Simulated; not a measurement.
# How many bands does the GW gap of Bi2Te2Se (R-3m) need?, part 2 of 2

Aim: see how the G0W0 gap of Bi2Te2Se (R-3m) on LDA moves with empty bands and screening cutoff, and what each rung costs.

G0W0 on LDA, plane waves, PAW. Known limits of the many-body steps: not at the basis limit; model gap, bands may invert with spin-orbit coupling; mesh may overstate the screening; no spin-orbit coupling.

So far. Step 4 (1018 empty bands, screening to 190 eV): Against the run with 4×4×4 mesh, 473 empty bands, screening to 114 eV, the gap moves by +0.05 eV.

## Step 5: Changing the frequency model: 4×4×4 mesh, 1018 empty bands, screening to 190 eV, plasmon pole

A plasmon pole stands in for the full frequency dependence of the screening; this run shows what that costs in accuracy.

input.yaml

```yaml
crystal:
  lattice:
    - [2.1609687617, 1.2476358963, 10.5855712543]
    - [-2.1609687617, 1.2476358963, 10.5855712543]
    - [0.0, -2.4952717926, 10.5855712543]
  atoms:
    - { symbol: Bi, position: [0.60827876, 0.60827876, 0.60827876] }
    - { symbol: Bi, position: [0.39172124, 0.39172124, 0.39172124] }
    - { symbol: Te, position: [0.21959513, 0.21959513, 0.21959513] }
    - { symbol: Te, position: [0.78040487, 0.78040487, 0.78040487] }
    - { symbol: Se, position: [0.0, 0.0, 0.0] }
kpoints:
  mp_grid: { grid: [4, 4, 4] }
hamiltonian:
  xc: lda
scf:
  occupations: { method: fixed }
gw:
  n_empty_bands: 1018
  ecut_chi: 190.0
  qp_bands: [v2, c2]
  qp_kpoints: band_edges
  screening: { model: godby_needs }
```

The run is started by

```
$ dft run input.yaml --threads 3 --pin off --max-ram 92160MiB --backend cuda --events-out ev --progress --plain --runs-dir out --devices 1 --max-vram 13GiB  # rebuilt from the run's record
```

Numbers of over 12 decimals in the logs are rounded to 6 here.

The log of the run:

```text
GPUs: using 1 of 1 available (devices: 1).
[...]
GPU FFT provider: cuFFT
GPU libraries: cuBLAS 13.8.2, cuFFT 12.4.0, cuSOLVER 12.3.4
Crystal: 5 atoms, lattice volume = 171.239 Å³
Basis set: ecut = 420 eV, 3335 PW (Γ)
Bands: 47, of which v1, the nominal top of the filled ones, is band 39 counted from 1 (38 counted from 0)
Symmetry: 12 space group operations
[...]
k-points: 13 of 64
[...]
1    41      9.7167   -10.2793    -3.5761   -14.0300  0.7877     9.8914     9.8912  root
[...]
12    38      6.9529   -15.7977     1.0877   -14.3594  0.7753     6.6015     6.6023  root
    12    39      7.0980   -14.6016     0.3281   -14.0702  0.7846     6.8945     6.8948  root
    12    40      8.4449   -10.1941    -3.1639   -13.4913  0.7882     8.5783     8.5782  root
    12    41      9.1672   -10.2183    -3.3823   -13.7418  0.7886     9.3085     9.3083  root
[key lines of the parts left out:]
SCF converged after 8 iterations
Free energy (F): -43210.629585 eV
Fermi energy:    7.648155 eV
```

Elapsed: 4.2 min, on 1 × NVIDIA H100 80GB HBM3 (shared by 6 runs) with 3 threads of AMD EPYC 7R13 (Zen 3), shared host; peak memory 7.7 GiB.

Numbers from this step:

| Property | Result |
| --- | --- |
| bands summed | 1057 |
| plasmon-pole fit frequency | 25.06 eV |
| RPA ε∞ on this mesh (eigenvalues) | 24.32, 29.97, 29.97 |
| plane waves in the screening matrix | 1001 |
| G0W0 gap on the mesh | 0.7724 eV |
| k of the valence top | 0, 0, 0 |
| k of the conduction bottom | 0, 0, 0 |
| starting gap on the mesh | 0.3676 eV |
| least direct G0W0 gap on the computed points | 0.7724 eV |

Against the run with 4×4×4 mesh, 1018 empty bands, screening to 190 eV, the gap moves by −0.016 eV.

## Step 6: Changing the files and raising the bands: 4×4×4 mesh, 1509 empty bands, screening to 247 eV, hard PAW files

Other atomic data (hard PAW) test the pseudisation: the cutoff goes from 420 to 640 eV and the valence electrons from 78 to 94, which opens shells that were frozen. Bands and screening cutoff change too, so the step is no clean test of the files.

input.yaml, as its differences from that of step 5:

```diff
@@ -15,2 +15,3 @@
   xc: lda
+  pseudopotentials: { kind: paw, source: dft }
 scf:
@@ -18,6 +19,6 @@
 gw:
-  n_empty_bands: 1018
-  ecut_chi: 190.0
+  n_empty_bands: 1509
+  ecut_chi: 247.0
   qp_bands: [v2, c2]
   qp_kpoints: band_edges
-  screening: { model: godby_needs }
+  screening: { model: contour_deformation }
```

The log of the run:

```text
GPUs: using 1 of 1 available (devices: 1).
[...]
GPU FFT provider: cuFFT
GPU libraries: cuBLAS 13.8.2, cuFFT 12.4.0, cuSOLVER 12.3.4
Crystal: 5 atoms, lattice volume = 171.239 Å³
Basis set: ecut = 640 eV, 6259 PW (Γ)
Bands: 57, of which v1, the nominal top of the filled ones, is band 47 counted from 1 (46 counted from 0)
Symmetry: 12 space group operations
[...]
k-points: 13 of 64
[...]
11    47      7.9333   -15.5017     0.6872   -14.4362  0.7450     7.5811     7.5550  root ?
[...]
12    46      7.9061   -15.7872     1.0354   -14.3478  0.7337     7.5001     7.5021  root
    12    47      8.0513   -14.5907     0.2723   -14.0555  0.7413     7.7926     7.7884  root
    12    48      9.3969   -10.1753    -3.2649   -13.4691  0.7536     9.4258     9.4258  root
    12    49     10.1220   -10.1912    -3.4559   -13.7129  0.7540    10.1878    10.1878  root
[key lines of the parts left out:]
SCF converged after 10 iterations
Free energy (F): -50563.513663 eV
Fermi energy:    8.599072 eV
```

Wall time 8.8 min (1 × NVIDIA H100 80GB HBM3 (shared by 6 runs) with 3 threads); peak memory 8.8 GiB; 15 min of CPU time.

This step gave:

```yaml
bands_summed: 1556
rpa_eps_infinity_on_this_mesh_eigenvalues: 24.11, 29.95, 29.95
plane_waves_in_the_screening_matrix: 1527
g0w0_gap_on_the_mesh: 0.7868 eV
k_of_the_valence_top: 0, 0, 0
k_of_the_conduction_bottom: 0, 0, 0
starting_gap_on_the_mesh: 0.3698 eV
least_direct_g0w0_gap_on_the_computed_points: 0.7868 eV
```

Against the run with 4×4×4 mesh, 1018 empty bands, screening to 190 eV, the gap moves by −0.002 eV.

## Step 7: Convergence and cost

Times are wall times on 1 × NVIDIA H100 80GB HBM3 (shared by 6 runs) with 3 threads of AMD EPYC 7R13 (Zen 3), shared host, good to a factor of about two.

```tsv
mesh	files	frequency	bands summed	cutoff (eV)	start (eV)	G0W0 (eV)	time	host memory (GiB)
4×4×4	default PAW	contour deformation	206	57	0.368	0.640	36 s	1.4
4×4×4	default PAW	contour deformation	512	114	0.368	0.741	1.8 min	2.1
4×4×4	default PAW	contour deformation	1057	190	0.368	0.788	2.9 min	4.2
4×4×4	default PAW	plasmon pole	1057	190	0.368	0.772	4.2 min	7.7
4×4×4	hard PAW	contour deformation	1556	247	0.370	0.787	8.8 min	8.8
```

How the two edges are built up, in eV (the quasiparticle level is the starting level plus Σx plus Σc less Vxc):

```tsv
run	edge	start	Σx	Σc	Vxc	Z	QP
206 bands	valence top	7.65	-14.94	0.53	-14.70	0.76	7.94
206 bands	conduction bottom	8.02	-9.86	-2.65	-13.07	0.78	8.58
512 bands	valence top	7.65	-14.94	0.16	-14.70	0.76	7.56
512 bands	conduction bottom	8.02	-9.86	-2.92	-13.07	0.78	8.30
1057 bands	valence top	7.65	-14.94	-0.04	-14.70	0.76	7.37
1057 bands	conduction bottom	8.02	-9.86	-3.07	-13.07	0.78	8.15
```

## Step 8: Outcome

| Property | Result |
| --- | --- |
| 206 bands, 57 eV | 0.640 eV |
| 512 bands, 114 eV | 0.741 eV |
| 1057 bands, 190 eV | 0.788 eV |
| mesh and start | 4×4×4, LDA |

What this shows: From 206 to 1057 bands the gap moves by +0.15 eV while the time grows 4.9-fold. Σc changes by −0.57 eV at the valence top and −0.42 eV at the conduction bottom, so the levels themselves move more than the gap between them. The plasmon-pole model gives −0.02 eV against contour deformation, 4 % of the correction, and saved no time in this program. With hard PAW files and 1556 bands the gap is 0.79 eV. Where an edge is built on 6p states of lead, bismuth or thallium, scalar-relativistic gaps usually stand too wide, by a few tenths to over one eV. With atoms this heavy and so narrow a gap, spin-orbit coupling can invert the bands. These scalar-relativistic gaps are then model values, not to be set against experiment, and a spin-orbit change taken from DFT can't simply be added. The RPA ε∞ on this mesh reaches over 25; with a narrow direct gap a coarse mesh can overstate it, and the correction is then too small. The program marks a band-edge row as in doubt, so the gap is less sure than its digits.

[Paths, hosts, dates, memory and timing lines, banners, echoed tables and standing remarks are left out of the program output.]

[Logs are printed without paths, hosts, clocks, repeated set-up lines and the standing remarks that a program may print on its own settings, such as how far it seeks lower states.]

[Runs of the session that timed out or met a known fault of the program may be left out.]

[Cells called generated may have been cut or substituted from an entry of the Crystallography Open Database or the Materials Project.]

[Hosts, paths, dates, database ids (printed as entryN), source tags and the programs' standing remarks are cut or masked in the printed files.]
